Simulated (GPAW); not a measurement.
Records of electronic-structure calculations.

### The (100) face of wurtzite AlN (16-atom slab): surface electronic structure

The cell holds 16 atoms: 8 Al and 8 N. Its edges and angles: a = 3.113 Å, b = 4.981 Å, c = 21.986 Å, α = 90.0°, β = 90.0°, γ = 90.0°. It derives from AlN. How the cell was made: stoichiometric; both faces alike; atoms in the cell: 16.; then relaxed. Regions: L1, 2 atoms (1 N and 1 Al); L2, 2 atoms (1 N and 1 Al); L3, 2 atoms (1 Al and 1 N); mid, 4 atoms (2 Al and 2 N); rest, 6 atoms (3 Al and 3 N). Vacuum lies along c.

```
method                        : DFT, PBEsol, PAW datasets of GPAW, plane waves, scalar-relativistic
program                       : GPAW 26.7.0
settings of one run           : cutoff 500 eV, 8×6×1 k-mesh, Fermi-Dirac occupations, smearing width 0.02 eV, gpaw pw, DOS method Gaussian, spectral half width 0.15 eV, supercell matrix ([1, 0, 0], [0, 1, 0], [0, 0, 1]), primitive lattice ([3.113, 0.0, 0.0], [0.0, 4.981, 0.0], [0.0, 0.0, 21.986457]) Å, weights of the smooth orbitals' Fourier coefficients, renormalised
cost                          : 2 runs, 12 min in all on 4 MPI ranks of Arm Neoverse V2, shared host (the runs of this entry)
notes                         : The affinity uses the Kohn–Sham gap, which is too small, so the true affinity is lower and the true ionisation potential usually higher.
ionisation potential          : 5.68 eV
electron affinity (Kohn–Sham) : 3.10 eV
states held at the top        : -0.18 eV at X (47 % on each face); -2.12 eV at X (47 % on each face)
```

The valence top of the (100) face of wurtzite AlN (16-atom slab) lies 5.68 eV below the vacuum and the lowest empty level 3.10 eV. The gap on the path is indirect, from a point between X and Γ to Γ.

[Logs are printed without paths, hosts, clocks, repeated set-up lines and the standing remarks that a program may print on its own settings, such as how far it seeks lower states.]

[Hosts, paths, dates, database ids (printed as entryN), source tags and the programs' standing remarks are cut or masked in the printed files.]

[Maps of the electrostatic potential energy from the unnamed code leave out the sawtooth potential of an applied field or a dipole correction, so their vacuum need not be flat; work functions include it.]
